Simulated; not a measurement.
# GaN: band edges against volume, part 2 of 3

How do the gap and the masses of GaN follow its volume? The cell was relaxed beforehand at this level; its volume lies 0.5 % over that of the starting entry.

DFT r2SCAN, scalar-relativistic, plane waves, PAW; PAW set soft_1.

So far, gap on the ground-state mesh (eV): step 2 (tighter thresholds) 2.35; step 4 (band edges, V/V0 = 1) 2.35; step 6 (band edges, V/V0 = 0.98) 2.49; step 8 (band edges, V/V0 = 1.02) 2.21.

The database entry behind the starting cell differs from later determinations by our own check (about 0.3 % short, ideal inner coordinate), so it need not match the best structure at ambient conditions.

### Step 10. Band edges, V/V0 = 0.96

input.yaml reads:

```yaml
crystal:
  lattice:
    - [3.140104662, 0.0, 0.0]
    - [-1.570052331, 2.7194104078, 0.0]
    - [0.0, 0.0, 5.1136812979]
  atoms:
    - { symbol: Ga, position: [0.3333333333, 0.6666666667, -0.0008291481] }
    - { symbol: Ga, position: [0.6666666667, 0.3333333333, 0.4991708519] }
    - { symbol: "N", position: [0.3333333333, 0.6666666667, 0.3758291481] }
    - { symbol: "N", position: [0.6666666667, 0.3333333333, 0.8758291481] }
kpoints:
  mp_grid: { grid: [9, 9, 4] }
hamiltonian:
  xc: r2scan
  pseudopotentials: { kind: paw, paw: { folder: soft_1 } }
scf:
  occupations: { method: gaussian, width: 0.01 }
  n_extra_bands: 10
output:
  eigenvalues: true
  eigenstates:
    kpoints:
      - [0.0, 0.0, 0.0]
      - [0.003998105, -0.001999053, 0.0]
      - [0.0, 0.003462461, 0.0]
      - [0.0, 0.0, 0.006510941]
      - [0.002827087, 0.001034786, 0.0]
      - [0.002827087, -0.003861873, 0.0]
      - [0.002827087, -0.001413544, 0.004603931]
      - [0.002827087, -0.001413544, -0.004603931]
      [... 98 more points cut here ...]
basis:
  ecutwfc: 600.0
checkpoint:
  read: start.run
  write: ck
  compress: false
  write_wavefunctions: false
  write_every: 100000
```

The run is started by

```
$ dft run input.yaml --threads 4 --pin off --max-ram 9216MiB --backend cpu --events-out ev --progress --plain --runs-dir out
```

Numbers of over 12 decimals in the logs are rounded to 6 here.

Log:

```text
[...]
Crystal: 4 atoms, lattice volume = 43.667 Å³
Basis set: ecut = 600 eV, 1449 PW (Γ), exchange–correlation on 108×108×180 points (64 copies of the dense FFT grid, shifted against one another)
Bands: 28, of which v1, the nominal top of the filled ones, is band 18 counted from 1 (17 counted from 0)
Symmetry: 12 space group operations
[...]
k-points: 36 of 324 (time reversal used)
[...]
--- Band table (eV; the first three rows and the last of 36) ---
  k-point 0: bands = [... 14 lower, 8.9850, 10.0635, 10.1063, 10.1063, 12.7435, 15.2258, 20.3329, 20.9608, ... 6 higher]
  k-point 1: bands = [... 14 lower, 9.1426, 9.1426, 9.9357, 9.9357, 13.9292, 15.3274, 19.9045, 20.6445, ... 6 higher]
  k-point 2: bands = [... 14 lower, 9.5326, 9.5326, 9.5326, 9.5326, 15.1667, 15.1667, 19.5371, 19.5371, ... 6 higher]
  k-point 35: bands = [... 14 lower, 5.5889, 5.5889, 8.4972, 8.4972, 17.3991, 17.3991, 18.1007, 18.1007, ... 6 higher]
[key lines of the parts left out:]
SCF converged after 2 iterations
Free energy (F): -8352.737698 eV
Fermi energy:    11.424946 eV
```

It took 15 s on 4 threads of Intel Xeon at 2.50GHz (Skylake/Cascade Lake), shared host; peak memory 0.54 GiB.

Principal masses from central differences at 0.008 and 0.03 1/Å; none where several bands meet, where no mass tensor could be fitted or where the gap at the point is too small for a parabola. Band extrema:

```tsv
band	point	k1	k2	k3	valleys in the zone	degeneracy	E - E_VBM (eV)	direct gap there (eV)	m1 (m_e)	m2 (m_e)	m3 (m_e)	DOS mass of one valley (m_e)	conductivity mass (m_e)	non-parabolicity (1/eV)
conduction	Γ	0	0	0	1	1	2.637	2.637	0.186	0.207	0.207	0.2	0.199	-
valence	Γ	0	0	0	1	2	0	2.637	-	-	-	-	-	-
```

The gap is 2.637 eV, +285 meV against the first member of the series.

### Step 11. Cell, V/V0 = 1.04

The cell differs from the one that the last finished run ended in (a 3.140 → 3.225 Å, b 3.140 → 3.225 Å, c 5.114 → 5.252 Å).

input.yaml reads:

```yaml
crystal:
  lattice:
    - [3.2250716123, 0.0, 0.0]
    - [-1.6125358061, 2.7929939453, 0.0]
    - [0.0, 0.0, 5.2517650215]
  atoms:
    - { symbol: Ga, position: [0.3333333333, 0.6666666667, -0.000889747] }
    - { symbol: Ga, position: [0.6666666667, 0.3333333333, 0.499110253] }
    - { symbol: "N", position: [0.3333333333, 0.6666666667, 0.375889747] }
    - { symbol: "N", position: [0.6666666667, 0.3333333333, 0.875889747] }
kpoints:
  mp_grid: { grid: [9, 9, 4] }
hamiltonian:
  xc: r2scan
  pseudopotentials: { kind: paw, paw: { folder: soft_1 } }
scf:
  occupations: { method: gaussian, width: 0.02 }
output:
  forces: true
  stress: true
  eigenvalues: true
basis:
  ecutwfc: 600.0
relax:
  adjacent_minimum: "off"
  f_tol: 0.001
  max_steps: 60
  cell: { stress_tol: 0.02, fix: [volume] }
```

Log:

```text
[...]
Crystal: 4 atoms, lattice volume = 47.306 Å³
Basis set: ecut = 600 eV, 1581 PW (Γ), exchange–correlation on 108×108×180 points (64 copies of the dense FFT grid, shifted against one another)
Bands: 22, of which v1, the nominal top of the filled ones, is band 18 counted from 1 (17 counted from 0)
Symmetry: 12 space group operations
[...]
--- Relaxed structure (4 steps of the walk, 4 accepted, 1 SCFs on fresh bases) ---
[...]
cell:  # Å, volume = 47.3058 Å³
    - [3.225053, -2.8867281733524542e-11, 0]
    - [-1.612526, 2.792978, 0]
    - [0, 0, 5.251827]
  atoms:
    - { symbol: Ga, position: [0.333333, 0.666667, -0.000945571] }
    - { symbol: Ga, position: [0.666667, 0.333333, 0.499054] }
    - { symbol: N, position: [0.333333, 0.666667, 0.375946] }
    - { symbol: N, position: [0.666667, 0.333333, 0.875946] }
[key lines of the parts left out:]
SCF converged after 4 iterations
Free energy (F): -8352.744058 eV
Fermi energy:    9.926270 eV
P = ⅓ Tr σ = -7.0729 GPa (-70.729 kbar)
```

The job ended after 34 s (4 threads; peak memory 0.49 GiB).

The pressure is -7.07 GPa.

### Step 12. Band edges, V/V0 = 1.04

input.yaml reads:

```yaml
crystal:
  lattice:
    - [3.2250526764, 0.0, 0.0]
    - [-1.6125263382, 2.7929775463, 0.0]
    - [0.0, 0.0, 5.2518266933]
  atoms:
    - { symbol: Ga, position: [0.3333333333, 0.6666666667, -0.0009455707] }
    - { symbol: Ga, position: [0.6666666667, 0.3333333333, 0.4990544293] }
    - { symbol: "N", position: [0.3333333333, 0.6666666667, 0.3759455707] }
    - { symbol: "N", position: [0.6666666667, 0.3333333333, 0.8759455707] }
kpoints:
  mp_grid: { grid: [9, 9, 4] }
hamiltonian:
  xc: r2scan
  pseudopotentials: { kind: paw, paw: { folder: soft_1 } }
scf:
  occupations: { method: gaussian, width: 0.01 }
  n_extra_bands: 10
output:
  eigenvalues: true
  eigenstates:
    kpoints:
      - [0.0, 0.0, 0.0]
      - [0.004106265, -0.002053132, 0.0]
      - [0.0, 0.003556129, 0.0]
      - [0.0, 0.0, 0.006686833]
      - [0.002903568, 0.001062779, 0.0]
      - [0.002903568, -0.003966347, 0.0]
      - [0.002903568, -0.001451784, 0.004728305]
      - [0.002903568, -0.001451784, -0.004728305]
      [... 98 more points cut here ...]
basis:
  ecutwfc: 600.0
checkpoint:
  read: start.run
  write: ck
  compress: false
  write_wavefunctions: false
  write_every: 100000
```

Log:

```text
[...]
Crystal: 4 atoms, lattice volume = 47.306 Å³
Basis set: ecut = 600 eV, 1581 PW (Γ), exchange–correlation on 108×108×180 points (64 copies of the dense FFT grid, shifted against one another)
Bands: 28, of which v1, the nominal top of the filled ones, is band 18 counted from 1 (17 counted from 0)
Symmetry: 12 space group operations
[...]
k-points: 36 of 324 (time reversal used)
[...]
--- Band table (eV; the first three rows and the last of 36) ---
  k-point 0: bands = [... 14 lower, 7.8682, 8.8567, 8.8867, 8.8867, 10.9657, 13.4533, 18.6191, 19.2548, ... 6 higher]
  k-point 1: bands = [... 14 lower, 8.0110, 8.0110, 8.7313, 8.7313, 12.1995, 13.5545, 18.2063, 18.9241, ... 6 higher]
  k-point 2: bands = [... 14 lower, 8.3647, 8.3647, 8.3647, 8.3647, 13.4027, 13.4027, 17.8596, 17.8596, ... 6 higher]
  k-point 35: bands = [... 14 lower, 4.7915, 4.7915, 7.4381, 7.4381, 15.6644, 15.6644, 16.6581, 16.6581, ... 6 higher]
[key lines of the parts left out:]
SCF converged after 2 iterations
Free energy (F): -8352.744058 eV
Fermi energy:    9.926221 eV
```

Wall time 16 s (4 threads); peak memory 0.5 GiB.

Principal masses from central differences at 0.008 and 0.03 1/Å; none where several bands meet, where no mass tensor could be fitted or where the gap at the point is too small for a parabola. Band extrema:

```tsv
band	point	k1	k2	k3	valleys in the zone	degeneracy	E - E_VBM (eV)	direct gap there (eV)	m1 (m_e)	m2 (m_e)	m3 (m_e)	DOS mass of one valley (m_e)	conductivity mass (m_e)	non-parabolicity (1/eV)
conduction	Γ	0	0	0	1	1	2.079	2.079	0.154	0.17	0.17	0.165	0.164	-
valence	Γ	0	0	0	1	2	0	2.079	-	-	-	-	-	-
```

The gap is 2.079 eV, -273 meV against the first member of the series.

### Step 13. Cell, V/V0 = 0.94

The cell differs from the one that the last finished run ended in (a 3.225 → 3.118 Å, b 3.225 → 3.118 Å, c 5.252 → 5.078 Å).

input.yaml reads:

```yaml
crystal:
  lattice:
    - [3.118201676, 0.0, 0.0]
    - [-1.559100838, 2.7004418656, 0.0]
    - [0.0, 0.0, 5.0777360817]
  atoms:
    - { symbol: Ga, position: [0.3333333333, 0.6666666667, -0.000889747] }
    - { symbol: Ga, position: [0.6666666667, 0.3333333333, 0.499110253] }
    - { symbol: "N", position: [0.3333333333, 0.6666666667, 0.375889747] }
    - { symbol: "N", position: [0.6666666667, 0.3333333333, 0.875889747] }
kpoints:
  mp_grid: { grid: [9, 9, 4] }
hamiltonian:
  xc: r2scan
  pseudopotentials: { kind: paw, paw: { folder: soft_1 } }
scf:
  occupations: { method: gaussian, width: 0.02 }
output:
  forces: true
  stress: true
  eigenvalues: true
basis:
  ecutwfc: 600.0
relax:
  adjacent_minimum: "off"
  f_tol: 0.001
  max_steps: 60
  cell: { stress_tol: 0.02, fix: [volume] }
```

Log:

```text
[...]
Crystal: 4 atoms, lattice volume = 42.757 Å³
Basis set: ecut = 600 eV, 1389 PW (Γ), exchange–correlation on 100×100×180 points (64 copies of the dense FFT grid, shifted against one another)
Bands: 22, of which v1, the nominal top of the filled ones, is band 18 counted from 1 (17 counted from 0)
Symmetry: 12 space group operations
[...]
--- Relaxed structure (4 steps of the walk, 4 accepted, 1 SCFs on fresh bases) ---
[...]
cell:  # Å, volume = 42.7572 Å³
    - [3.118008, 0.0, 0]
    - [-1.559004, 2.700275, 0]
    - [0, 0.0, 5.078365]
  atoms:
    - { symbol: Ga, position: [0.333333, 0.666667, -0.000785988] }
    - { symbol: Ga, position: [0.666667, 0.333333, 0.499214] }
    - { symbol: N, position: [0.333333, 0.666667, 0.375786] }
    - { symbol: N, position: [0.666667, 0.333333, 0.875786] }
[key lines of the parts left out:]
SCF converged after 4 iterations
Free energy (F): -8352.673734 eV
Fermi energy:    11.837146 eV
P = ⅓ Tr σ = 13.8710 GPa (138.710 kbar)
```

Elapsed: 37 s, on 4 threads; peak memory 0.55 GiB.

The pressure is 13.87 GPa.

### Step 14. Band edges, V/V0 = 0.94

input.yaml reads:

```yaml
crystal:
  lattice:
    - [3.1180084601, 0.0, 0.0]
    - [-1.55900423, 2.7002745356, 0.0]
    - [0.0, 0.0, 5.0783654129]
  atoms:
    - { symbol: Ga, position: [0.3333333333, 0.6666666667, -0.0007859875] }
    - { symbol: Ga, position: [0.6666666667, 0.3333333333, 0.4992140125] }
    - { symbol: "N", position: [0.3333333333, 0.6666666667, 0.3757859875] }
    - { symbol: "N", position: [0.6666666667, 0.3333333333, 0.8757859875] }
kpoints:
  mp_grid: { grid: [9, 9, 4] }
hamiltonian:
  xc: r2scan
  pseudopotentials: { kind: paw, paw: { folder: soft_1 } }
scf:
  occupations: { method: gaussian, width: 0.01 }
  n_extra_bands: 10
output:
  eigenvalues: true
  eigenstates:
    kpoints:
      - [0.0, 0.0, 0.0]
      - [0.003969972, -0.001984986, 0.0]
      - [0.0, 0.003438096, 0.0]
      - [0.0, 0.0, 0.006465976]
      - [0.002807194, 0.001027504, 0.0]
      - [0.002807194, -0.003834698, 0.0]
      - [0.002807194, -0.001403597, 0.004572135]
      - [0.002807194, -0.001403597, -0.004572135]
      [... 98 more points cut here ...]
basis:
  ecutwfc: 600.0
checkpoint:
  read: start.run
  write: ck
  compress: false
  write_wavefunctions: false
  write_every: 100000
```

Log:

```text
[...]
Crystal: 4 atoms, lattice volume = 42.757 Å³
Basis set: ecut = 600 eV, 1389 PW (Γ), exchange–correlation on 100×100×180 points (64 copies of the dense FFT grid, shifted against one another)
Bands: 28, of which v1, the nominal top of the filled ones, is band 18 counted from 1 (17 counted from 0)
Symmetry: 12 space group operations
[...]
k-points: 36 of 324 (time reversal used)
[...]
--- Band table (eV; the first three rows and the last of 36) ---
  k-point 0: bands = [... 14 lower, 9.2956, 10.3980, 10.4454, 10.4454, 13.2288, 15.7135, 20.8000, 21.4295, ... 6 higher]
  k-point 1: bands = [... 14 lower, 9.4573, 9.4573, 10.2705, 10.2705, 14.4035, 15.8144, 20.3681, 21.1131, ... 6 higher]
  k-point 2: bands = [... 14 lower, 9.8573, 9.8573, 9.8573, 9.8573, 15.6497, 15.6497, 19.9958, 19.9958, ... 6 higher]
  k-point 35: bands = [... 14 lower, 5.8106, 5.8106, 8.7900, 8.7900, 17.8690, 17.8690, 18.4954, 18.4954, ... 6 higher]
[key lines of the parts left out:]
SCF converged after 2 iterations
Free energy (F): -8352.673734 eV
Fermi energy:    11.837110 eV
```

Run time: 15 s. Hardware: 4 threads; peak memory 0.52 GiB.

Principal masses from central differences at 0.008 and 0.03 1/Å; none where several bands meet, where no mass tensor could be fitted or where the gap at the point is too small for a parabola. Band extrema:

```tsv
band	point	k1	k2	k3	valleys in the zone	degeneracy	E - E_VBM (eV)	direct gap there (eV)	m1 (m_e)	m2 (m_e)	m3 (m_e)	DOS mass of one valley (m_e)	conductivity mass (m_e)	non-parabolicity (1/eV)
conduction	Γ	0	0	0	1	1	2.784	2.784	0.194	0.216	0.216	0.209	0.208	-
valence	Γ	0	0	0	1	2	0	2.784	-	-	-	-	-	-
```

The gap is 2.784 eV, +431 meV against the first member of the series.

### Step 15. Cell, V/V0 = 1.06

The cell differs from the one that the last finished run ended in (a 3.118 → 3.246 Å, b 3.118 → 3.246 Å, c 5.078 → 5.285 Å).

input.yaml reads:

```yaml
crystal:
  lattice:
    - [3.2456140236, 0.0, 0.0]
    - [-1.6228070118, 2.8107841953, 0.0]
    - [0.0, 0.0, 5.285216656]
  atoms:
    - { symbol: Ga, position: [0.3333333333, 0.6666666667, -0.000889747] }
    - { symbol: Ga, position: [0.6666666667, 0.3333333333, 0.499110253] }
    - { symbol: "N", position: [0.3333333333, 0.6666666667, 0.375889747] }
    - { symbol: "N", position: [0.6666666667, 0.3333333333, 0.875889747] }
kpoints:
  mp_grid: { grid: [9, 9, 4] }
hamiltonian:
  xc: r2scan
  pseudopotentials: { kind: paw, paw: { folder: soft_1 } }
scf:
  occupations: { method: gaussian, width: 0.02 }
output:
  forces: true
  stress: true
  eigenvalues: true
basis:
  ecutwfc: 600.0
relax:
  adjacent_minimum: "off"
  f_tol: 0.001
  max_steps: 60
  cell: { stress_tol: 0.02, fix: [volume] }
```

Log:

```text
[...]
Crystal: 4 atoms, lattice volume = 48.216 Å³
Basis set: ecut = 600 eV, 1641 PW (Γ), exchange–correlation on 108×108×180 points (64 copies of the dense FFT grid, shifted against one another)
Bands: 22, of which v1, the nominal top of the filled ones, is band 18 counted from 1 (17 counted from 0)
Symmetry: 12 space group operations
[...]
--- Relaxed structure (4 steps of the walk, 4 accepted, 1 SCFs on fresh bases) ---
[...]
cell:  # Å, volume = 48.2156 Å³
    - [3.245557, 0, 0]
    - [-1.622778, 2.810735, 0]
    - [0, 0, 5.285403]
  atoms:
    - { symbol: Ga, position: [0.333333, 0.666667, -0.000973474] }
    - { symbol: Ga, position: [0.666667, 0.333333, 0.499027] }
    - { symbol: N, position: [0.333333, 0.666667, 0.375973] }
    - { symbol: N, position: [0.666667, 0.333333, 0.875973] }
[key lines of the parts left out:]
SCF converged after 4 iterations
Free energy (F): -8352.695197 eV
Fermi energy:    9.584962 eV
P = ⅓ Tr σ = -10.0830 GPa (-100.830 kbar)
```

It took 35 s on 4 threads; peak memory 0.5 GiB.

The pressure is -10.08 GPa.

### Step 16. Band edges, V/V0 = 1.06

input.yaml reads:

```yaml
crystal:
  lattice:
    - [3.2455567048, 0.0, 0.0]
    - [-1.6227783524, 2.8107345558, 0.0]
    - [0.0, 0.0, 5.2854033389]
  atoms:
    - { symbol: Ga, position: [0.3333333333, 0.6666666667, -0.0009734744] }
    - { symbol: Ga, position: [0.6666666667, 0.3333333333, 0.4990265256] }
    - { symbol: "N", position: [0.3333333333, 0.6666666667, 0.3759734744] }
    - { symbol: "N", position: [0.6666666667, 0.3333333333, 0.8759734744] }
kpoints:
  mp_grid: { grid: [9, 9, 4] }
hamiltonian:
  xc: r2scan
  pseudopotentials: { kind: paw, paw: { folder: soft_1 } }
scf:
  occupations: { method: gaussian, width: 0.01 }
  n_extra_bands: 10
output:
  eigenvalues: true
  eigenstates:
    kpoints:
      - [0.0, 0.0, 0.0]
      - [0.004132371, -0.002066186, 0.0]
      - [0.0, 0.003578738, 0.0]
      - [0.0, 0.0, 0.006729585]
      - [0.002922028, 0.001069536, 0.0]
      - [0.002922028, -0.003991564, 0.0]
      - [0.002922028, -0.001461014, 0.004758535]
      - [0.002922028, -0.001461014, -0.004758535]
      [... 98 more points cut here ...]
basis:
  ecutwfc: 600.0
checkpoint:
  read: start.run
  write: ck
  compress: false
  write_wavefunctions: false
  write_every: 100000
```

Log:

```text
[...]
Crystal: 4 atoms, lattice volume = 48.216 Å³
Basis set: ecut = 600 eV, 1641 PW (Γ), exchange–correlation on 108×108×180 points (64 copies of the dense FFT grid, shifted against one another)
Bands: 28, of which v1, the nominal top of the filled ones, is band 18 counted from 1 (17 counted from 0)
Symmetry: 12 space group operations
[...]
k-points: 36 of 324 (time reversal used)
[...]
--- Band table (eV; the first three rows and the last of 36) ---
  k-point 0: bands = [... 14 lower, 7.6164, 8.5844, 8.6117, 8.6117, 10.5581, 13.0492, 18.2258, 18.8653, ... 6 higher]
  k-point 1: bands = [... 14 lower, 7.7558, 7.7558, 8.4596, 8.4596, 11.8051, 13.1498, 17.8171, 18.5293, ... 6 higher]
  k-point 2: bands = [... 14 lower, 8.1014, 8.1014, 8.1014, 8.1014, 12.9994, 12.9994, 17.4757, 17.4757, ... 6 higher]
  k-point 35: bands = [... 14 lower, 4.6117, 4.6117, 7.1987, 7.1987, 15.2638, 15.2638, 16.3284, 16.3284, ... 6 higher]
[key lines of the parts left out:]
SCF converged after 2 iterations
Free energy (F): -8352.695197 eV
Fermi energy:    9.584909 eV
```

It took 17 s on 4 threads; peak memory 0.51 GiB; 50 s of CPU time.

Principal masses from central differences at 0.008 and 0.03 1/Å; none where several bands meet, where no mass tensor could be fitted or where the gap at the point is too small for a parabola. Band extrema:

```tsv
band	point	k1	k2	k3	valleys in the zone	degeneracy	E - E_VBM (eV)	direct gap there (eV)	m1 (m_e)	m2 (m_e)	m3 (m_e)	DOS mass of one valley (m_e)	conductivity mass (m_e)	non-parabolicity (1/eV)
conduction	Γ	0	0	0	1	1	1.946	1.946	0.146	0.162	0.162	0.156	0.156	-
valence	Γ	0	0	0	1	2	0	1.946	-	-	-	-	-	-
```

The gap is 1.946 eV, -406 meV against the first member of the series.

### Step 17. Cell, V/V0 = 0.91

The cell differs from the one that the last finished run ended in (a 3.246 → 3.085 Å, b 3.246 → 3.085 Å, c 5.285 → 5.023 Å).

input.yaml reads:

```yaml
crystal:
  lattice:
    - [3.084670027, 0.0, 0.0]
    - [-1.5423350135, 2.6714026057, 0.0]
    - [0.0, 0.0, 5.0231325371]
  atoms:
    - { symbol: Ga, position: [0.3333333333, 0.6666666667, -0.000889747] }
    - { symbol: Ga, position: [0.6666666667, 0.3333333333, 0.499110253] }
    - { symbol: "N", position: [0.3333333333, 0.6666666667, 0.375889747] }
    - { symbol: "N", position: [0.6666666667, 0.3333333333, 0.875889747] }
kpoints:
  mp_grid: { grid: [9, 9, 4] }
hamiltonian:
  xc: r2scan
  pseudopotentials: { kind: paw, paw: { folder: soft_1 } }
scf:
  occupations: { method: gaussian, width: 0.02 }
output:
  forces: true
  stress: true
  eigenvalues: true
basis:
  ecutwfc: 600.0
relax:
  adjacent_minimum: "off"
  f_tol: 0.001
  max_steps: 60
  cell: { stress_tol: 0.02, fix: [volume] }
```

Log:

```text
[...]
Crystal: 4 atoms, lattice volume = 41.393 Å³
Basis set: ecut = 600 eV, 1389 PW (Γ), exchange–correlation on 100×100×180 points (64 copies of the dense FFT grid, shifted against one another)
Bands: 22, of which v1, the nominal top of the filled ones, is band 18 counted from 1 (17 counted from 0)
Symmetry: 12 space group operations
[...]
--- Relaxed structure (5 steps of the walk, 5 accepted, 1 SCFs on fresh bases) ---
[...]
cell:  # Å, volume = 41.3926 Å³
    - [3.084351, 0, 0]
    - [-1.542176, 2.671126, 0]
    - [0, 0, 5.024171]
  atoms:
    - { symbol: Ga, position: [0.333333, 0.666667, -0.000732636] }
    - { symbol: Ga, position: [0.666667, 0.333333, 0.499267] }
    - { symbol: N, position: [0.333333, 0.666667, 0.375733] }
    - { symbol: N, position: [0.666667, 0.333333, 0.875733] }
[key lines of the parts left out:]
SCF converged after 4 iterations
Free energy (F): -8352.519188 eV
Fermi energy:    12.487238 eV
P = ⅓ Tr σ = 22.6529 GPa (226.529 kbar)
```

Elapsed: 42 s, on 4 threads; peak memory 0.54 GiB.

The pressure is 22.65 GPa.

(Part 2 of 3 ends here.)

[Launcher and loader lines and one remark on files are left out of these logs.]

[Logs are printed without paths, hosts, clocks, repeated set-up lines and the standing remarks that a program may print on its own settings, such as how far it seeks lower states.]

[Hosts, paths, dates, database ids (printed as entryN), source tags and the programs' standing remarks are cut or masked in the printed files.]
